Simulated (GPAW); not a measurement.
**Near-edge structure at the Li K edge of SrLi2Ta2O7 (I4/mmm)**

What does one-electron theory with a core hole give for the Li K edge of SrLi2Ta2O7 (I4/mmm)?

Method: X-ray absorption from dipole matrix elements to empty bands, plane-wave PAW LDA, without spin-orbit coupling, in GPAW 26.7.0.

### Step 1. The structure

The structure is tetragonal, space group I4/mmm (No. 139). Conventional cell: a = 3.950 Å, b = 3.950 Å, c = 18.200 Å, α = 90.00°, β = 90.00°, γ = 90.00°. Ta has 6 O at 1.89 to 2.09 Å nearest. Nearest to Sr lie 12 O at 2.70 to 2.79 Å. Nearest to O lie 2 Ta at 2.09 Å and 4 Sr at 2.79 Å. Nearest to O lie 2 Ta at 1.99 Å and 2 Sr at 2.70 Å and 1 Li at 2.70 Å. O has 1 Ta at 1.89 Å and 4 Li at 2.06 Å nearest. Li has 4 O at 2.06 Å nearest. Farther neighbours and most contacts between anions are not listed.

As a file:

```cif
data_structure
_symmetry_space_group_name_H-M 'I4/mmm'
_symmetry_Int_Tables_number 139
_cell_length_a 3.9499
_cell_length_b 3.9499
_cell_length_c 18.2000
_cell_angle_alpha 90.000
_cell_angle_beta 90.000
_cell_angle_gamma 90.000
_cell_volume 283.95
loop_
_atom_site_label
_atom_site_type_symbol
_atom_site_symmetry_multiplicity
_atom_site_Wyckoff_symbol
_atom_site_fract_x
_atom_site_fract_y
_atom_site_fract_z
_atom_site_occupancy
Ta1 Ta 4 e 0.50000 0.50000 0.11468 1
Sr1 Sr 2 a 0.00000 0.00000 0.00000 1
O1 O 2 b 0.50000 0.50000 0.00000 1
O2 O 8 g 0.00000 0.50000 0.39860 1
O3 O 4 e 0.50000 0.50000 0.21830 1
Li1 Li 4 d 0.50000 0.00000 0.25000 1
```

### Step 2. The field without a hole

A plain self-consistent run shows whether there is a gap, which decides the set-up of the core-hole run.

The input, scf.py:

```python
import numpy as np
from ase import Atoms
from ase.parallel import parprint, paropen
from gpaw import GPAW, PW, FermiDirac, Mixer, MixerDif, setup_paths
from gpaw.test import gen
setup_paths.insert(0, '.')
gen('Li', name='nch1s', xcname='LDA', corehole=(1, 0, 0), write_xml=True)
from gpaw.mpi import world
world.barrier()

atoms = Atoms('Ta2SrO7Li2',
    cell=[[-1.97495, 1.97495, 9.1],
     [1.97495, -1.97495, 9.1],
     [1.97495, 1.97495, -9.1]],
    scaled_positions=[[0.61468, 0.61468, 0],
     [0.38532, 0.38532, 0],
     [0, 0, 0],
     [0.5, 0.5, 0],
     [0.8986, 0.3986, 0.5],
     [0.3986, 0.8986, 0.5],
     [0.1014, 0.6014, 0.5],
     [0.6014, 0.1014, 0.5],
     [0.7183, 0.7183, 0],
     [0.2817, 0.2817, 0],
     [0.25, 0.75, 0.5],
     [0.75, 0.25, 0.5]],
    pbc=True)
atoms.calc = calc = GPAW(legacy_gpaw=True, mode=PW(500), xc='LDA', setups={10: 'nch1s'},
    kpts={'size': (7, 7, 7), 'gamma': True}, occupations=FermiDirac(0.05),
    charge=0, mixer=Mixer(0.1, 5, 50), maxiter=150,
    convergence={'density': 0.0001}, txt='scf.txt')
energy = atoms.get_potential_energy() + calc.get_reference_energy()
ef = calc.get_fermi_level()
out = dict(energy=energy, fermi=ef, forces=atoms.get_forces().tolist())
parprint(f'all-electron energy {energy:.4f} eV, Fermi level {ef:.4f} eV')
ev = np.array([[calc.get_eigenvalues(k, s) for k in range(len(calc.get_ibz_k_points()))] for s in range(calc.get_number_of_spins())])
out['homo'], out['lumo'], out['counts'] = ev[ev < ef].max(), ev[ev > ef].min(), sorted(set((ev < ef).sum((0, 2)).tolist()))
out['filled'] = (ev[:, 0] < ef).sum(1).tolist()
import json
with paropen('out.json', 'w') as f:
    json.dump(out, f)
```

Launch:

```sh
$ OMP_NUM_THREADS=1 mpirun -n 4 gpaw python scf.py
```

Numbers of over 12 decimals in the logs are rounded to 6 here.

Log:

```text
Input parameters:
  convergence: {density: 0.0001}
  kpts: {gamma: True,
         size: (7, 7, 7)}
  maxiter: 150
  mixer: {backend: pulay,
          beta: 0.1,
          method: separate,
          nmaxold: 5,
          weight: 50}
  mode: {ecut: 500.0,
         name: pw}
  occupations: {fixmagmom: False,
                name: fermi-dirac,
                width: 0.05}
  setups: {10: nch1s}

Initialize ...

[... PAW data sets ...]

Reference energy: -948835.948306  # eV

Spin-paired calculation

[... convergence settings ...]
Symmetries present (total): 8
  [... symmetry matrices ...]

343 k-points: 7 x 7 x 7 Monkhorst-Pack grid
40 k-points in the irreducible part of the Brillouin zone
       k-points in crystal coordinates                weights
   0:     0.00000000    0.00000000    0.00000000          1/343
   1:     0.14285714   -0.14285714    0.00000000          4/343
   2:     0.14285714   -0.14285714    0.14285714          4/343
   3:     0.14285714    0.00000000    0.00000000          8/343
   4:     0.14285714    0.14285714   -0.14285714          2/343
   5:     0.28571429   -0.28571429    0.00000000          4/343
   6:     0.28571429   -0.28571429    0.14285714          8/343
   7:     0.28571429   -0.28571429    0.28571429          4/343
   8:     0.28571429   -0.14285714    0.00000000         16/343
   9:     0.28571429   -0.14285714    0.14285714          8/343
          ...
  39:     0.42857143    0.42857143    0.42857143          8/343

Wave functions: Plane wave expansion
  Cutoff energy: 500.000 eV
  Number of coefficients (min, max): 3574, 3632
  Pulay-stress correction: 0.000000 eV/Ang^3 (de/decut=0.000000)
  Using FFTW library
  Wavefunction extrapolation:
    Improved wavefunction reuse through dual PAW basis

Occupation numbers: Fermi-Dirac:
  width: 0.0500  # eV

Eigensolver
   Davidson(niter=2)

Densities:
  Coarse grid: 50*50*50 grid
  Fine grid: 100*100*100 grid
  Total Charge: 0.000000

Density mixing:
  Method: separate
  Backend: pulay
  Linear mixing parameter: 0.1
  old densities: 5
  Width of damping distribution: 1.1
  Damping of long wavelength oscillations: 50

[... Hamiltonian set-up ...]
Number of atoms: 12
Number of atomic orbitals: 67
Number of bands in calculation: 52
Number of valence electrons: 80
Bands to converge: occupied

... initialized

Initializing position-dependent things.

Density initialized from atomic densities
Creating initial wave functions:
  52 bands from LCAO basis set

       O

       Ta

       O
         O
            O
       Ta
         Li
       O
            Li

         O
            O

       Sr

Atomic positions and initial magnetic moments

Positions:
   0 Ta    -0.000000    0.000000   11.187176    ( 0.0000,  0.0000,  0.0000)
   1 Ta     0.000000   -0.000000    7.012824    ( 0.0000,  0.0000,  0.0000)
   2 Sr     0.000000    0.000000    0.000000    ( 0.0000,  0.0000,  0.0000)
   3 O      0.000000    0.000000    9.100000    ( 0.0000,  0.0000,  0.0000)
   4 O      0.000000    1.974950    7.254520    ( 0.0000,  0.0000,  0.0000)
   5 O      1.974950    0.000000    7.254520    ( 0.0000,  0.0000,  0.0000)
   6 O      1.974950   -0.000000    1.845480    ( 0.0000,  0.0000,  0.0000)
   7 O     -0.000000    1.974950    1.845480    ( 0.0000,  0.0000,  0.0000)
   8 O      0.000000   -0.000000   13.073060    ( 0.0000,  0.0000,  0.0000)
   9 O      0.000000   -0.000000    5.126940    ( 0.0000,  0.0000,  0.0000)
  10 Li     1.974950    0.000000    4.550000    ( 0.0000,  0.0000,  0.0000)
  11 Li    -0.000000    1.974950    4.550000    ( 0.0000,  0.0000,  0.0000)

Unit cell:
           periodic     x           y           z      points  spacing
  1. axis:    yes   -1.974950    1.974950    9.100000    50     0.0772
  2. axis:    yes    1.974950   -1.974950    9.100000    50     0.0772
  3. axis:    yes    1.974950    1.974950   -9.100000    50     0.0559

  Lengths:   9.518973   9.518973   9.518973
  Angles:  156.051144 156.051144  34.124929

Effective grid spacing dv^(1/3) = 0.1043

iter:   1  -113.397543
iter:   2  -107.078649   -0.69  -0.89
iter:   3  -101.551032   -0.20  -1.01
iter:   4  -101.617847   -1.40  -1.37
iter:   5  -101.552968   -1.93  -1.42
iter:   6  -101.512564   -1.29  -1.71
iter:   7  -101.386083   -2.64  -2.02
iter:   8  -101.385116   -3.47  -2.49
iter:   9  -101.382179c  -3.93  -2.64
iter:  10  -101.379413c  -3.39  -2.75
iter:  11  -101.379265c  -4.30  -3.19
iter:  12  -101.379205c  -5.31  -3.25
iter:  13  -101.379205c  -5.76  -3.35
iter:  14  -101.379182c  -6.26  -3.44
iter:  15  -101.379176c  -6.02  -3.57
iter:  16  -101.379178c  -6.46  -3.78
iter:  17  -101.379177c  -7.09  -4.43c
iter:  18  -101.379177c  -7.28  -4.70c
iter:  19  -101.379177c  -8.70c -5.09c

Converged after 19 iterations.

Dipole moment: (-0.000759, 0.000759, -0.000000) |e|*Ang

Energy contributions relative to reference atoms: (reference = -948835.948306)

Kinetic:        +63.799884
Potential:      -72.999821
External:        +0.000000
XC:             -91.925381
Entropy (-ST):   -0.000000
Local:           -0.253859
SIC:             +0.000000
--------------------------
Free energy:   -101.379177
Extrapolated:  -101.379177

Showing only first 2 kpts
 Kpt  Band  Eigenvalues  Occupancy
  0    38      4.03357    2.00000
  0    39      4.07540    2.00000
  0    40      6.52650    0.00000
  0    41      6.64889    0.00000

  1    38      3.80027    2.00000
  1    39      3.98504    2.00000
  1    40      7.53128    0.00000
  1    41      7.60364    0.00000

Fermi level: 5.56846

Gap: 1.999 eV
Transition (v -> c):
  (s=0, k=15, n=39, [0.43, -0.43, 0.00]) -> (s=0, k=0, n=40, [0.00, 0.00, 0.00])
Direct/indirect transitions are different
Direct gap: 2.451 eV
Transition at: (s=0, k=0, n=39, [0.00, 0.00, 0.00])

Forces in eV/Ang:
  0 Ta    0.00000    0.00000   -0.58779
  1 Ta    0.00000    0.00000    0.58779
  2 Sr    0.00000    0.00000    0.00000
  3 O     0.00000    0.00000    0.00000
  4 O     0.00000   -0.00000   -0.38412
  5 O     0.00000    0.00000   -0.38904
  6 O     0.00000   -0.00000    0.38904
  7 O     0.00000    0.00000    0.38412
  8 O     0.00000    0.00000   -0.55035
  9 O     0.00000    0.00000    0.55035
 10 Li    0.00000    0.00000    0.00000
 11 Li    0.00000    0.00000   -0.00000
Scalar-relativistic atomic LDA calculation for Li (Lithium, Z=3)
Core hole in 1s state (1s occupation: 2.0)
300 radial gridpoints.
|------------------------------------------------|
|------------------------------------------------|
[... the atom generator's iteration count ...]

Energy contributions:
-------------------------
Kinetic:       +7.239206
XC:            -1.652020
Potential:    -12.922674
-------------------------
Total:         -7.335488

state      eigenvalue         ekin         rmax
-----------------------------------------------
1s^2.0 :    -1.878344     3.502985        0.365
2s^1.0 :    -0.105610     0.233235        3.124
2p^0.0 :    -0.041382     0.137004        3.898
-----------------------------------------------
(units: Bohr and Hartree)

Generating PAW setup
Kinetic energy of the core from tauc = 7.006868
Cutoffs:
rc(s)=2.000
rc(p)=2.000
rc(d)=2.000
rc(vbar)=1.800
rc(comp)=2.000
rc(nct)=2.000

Kinetic energy of the core states: 7.005971
Charge: 0.0
Core electrons: 2.0
Valence electrons: 1.0
Pseudo-core charge: 0.168869
Shape function alpha=2.500
Pseudo-electron charge 1.164086
state    eigenvalue         norm
--------------------------------
2s(1) :    -0.105610     0.995217
*s    :     0.894390
2p(0) :    -0.041382     0.995581
*p    :     0.958618
*d    :     0.000000
--------------------------------

Diagonalizing with gridspacing h=0.050

state   all-electron     PAW
-------------------------------
2s:      -0.105610    -0.105589
2p:      -0.041382    -0.041286
*d:                    0.026692
*f:                    0.061621
-------------------------------
all-electron energy -948937.3275 eV, Fermi level 5.5685 eV
```

The job ended after 3.1 min (4 MPI ranks of Arm Neoverse V2, shared host; peak memory 0.47 GiB).

The mesh shows a gap of 2.00 eV, so the hole is first treated in a charged cell, without the excited electron.

### Step 3. Reference energy of the supercell

The photon energy needs a difference of total energies, so the cell and mesh of the coming hole run are first run without a hole.

The input, scf.py:

```python
import numpy as np
from ase import Atoms
from ase.parallel import parprint, paropen
from gpaw import GPAW, PW, FermiDirac, Mixer, MixerDif, setup_paths
from gpaw.test import gen
setup_paths.insert(0, '.')
gen('Li', name='nch1s', xcname='LDA', corehole=(1, 0, 0), write_xml=True)
from gpaw.mpi import world
world.barrier()

atoms = Atoms('Ta4Sr2O14Li4',
    cell=[[3.9499, -3.9499, 0],
     [3.9499, 3.9499, 0],
     [-1.97495, 1.97495, 9.1]],
    scaled_positions=[[0.61468, 0, 0.22936],
     [0.11468, 0.5, 0.22936],
     [0.38532, 0, 0.77064],
     [0.88532, 0.5, 0.77064],
     [0, 0, 0],
     [0.5, 0.5, 0],
     [0.5, 0, 0],
     [0, 0.5, 0],
     [0.1486, 0.25, 0.7972],
     [0.6486, 0.75, 0.7972],
     [0.6486, 0.25, 0.7972],
     [0.1486, 0.75, 0.7972],
     [0.3514, 0.25, 0.2028],
     [0.8514, 0.75, 0.2028],
     [0.8514, 0.25, 0.2028],
     [0.3514, 0.75, 0.2028],
     [0.7183, 0, 0.4366],
     [0.2183, 0.5, 0.4366],
     [0.2817, 0, 0.5634],
     [0.7817, 0.5, 0.5634],
     [0.5, 0.25, 0.5],
     [0, 0.75, 0.5],
     [0, 0.25, 0.5],
     [0.5, 0.75, 0.5]],
    pbc=True)
atoms.calc = calc = GPAW(legacy_gpaw=True, mode=PW(500), xc='LDA', setups={20: 'nch1s'},
    kpts={'size': (3, 3, 3), 'gamma': True}, occupations=FermiDirac(0.02),
    charge=0, mixer=Mixer(0.1, 5, 50), maxiter=150,
    convergence={'density': 0.0001}, txt='scf.txt')
energy = atoms.get_potential_energy() + calc.get_reference_energy()
ef = calc.get_fermi_level()
out = dict(energy=energy, fermi=ef, forces=atoms.get_forces().tolist())
parprint(f'all-electron energy {energy:.4f} eV, Fermi level {ef:.4f} eV')
ev = np.array([[calc.get_eigenvalues(k, s) for k in range(len(calc.get_ibz_k_points()))] for s in range(calc.get_number_of_spins())])
out['homo'], out['lumo'], out['counts'] = ev[ev < ef].max(), ev[ev > ef].min(), sorted(set((ev < ef).sum((0, 2)).tolist()))
out['filled'] = (ev[:, 0] < ef).sum(1).tolist()
import json
with paropen('out.json', 'w') as f:
    json.dump(out, f)
```

Log:

```text
Input parameters:
  convergence: {density: 0.0001}
  kpts: {gamma: True,
         size: (3, 3, 3)}
  maxiter: 150
  mixer: {backend: pulay,
          beta: 0.1,
          method: separate,
          nmaxold: 5,
          weight: 50}
  mode: {ecut: 500.0,
         name: pw}
  occupations: {fixmagmom: False,
                name: fermi-dirac,
                width: 0.02}
  setups: {20: nch1s}

Initialize ...

[...]
2s(1) :    -0.105610     0.995217
*s    :     0.894390
2p(0) :    -0.041382     0.995581
*p    :     0.958618
*d    :     0.000000
--------------------------------

Diagonalizing with gridspacing h=0.050

state   all-electron     PAW
-------------------------------
2s:      -0.105610    -0.105589
2p:      -0.041382    -0.041286
*d:                    0.026692
*f:                    0.061621
-------------------------------
all-electron energy -1897874.5981 eV, Fermi level 5.3424 eV
[key lines of the parts left out:]
Converged after 19 iterations.
Dipole moment: (0.001759, 0.001759, 0.000000) |e|*Ang
Free energy:   -202.701457
Fermi level: 5.34238
```

It took 69 s on 4 MPI ranks; peak memory 0.32 GiB; 4.6 min of CPU time.

Reference energy: -1897874.598 eV with the cores included.

[end of part 1 of 3]

[Banner, clock and machine lines of the logs are left out without a mark of their own.]

[Logs are printed without paths, hosts, clocks, repeated set-up lines and the standing remarks that a program may print on its own settings, such as how far it seeks lower states.]

[Hosts, paths, dates, database ids (printed as entryN), source tags and the programs' standing remarks are cut or masked in the printed files.]

[Lists of maxima count a maximum above −3 eV only where it reaches 4 % of the highest in the window and stands out from its surroundings by 2 % of it (1.5 % where it reaches 55 %); shoulders and weaker maxima are passed over, and of the rest the first, up to two pre-edge ones and the few strongest are named.]
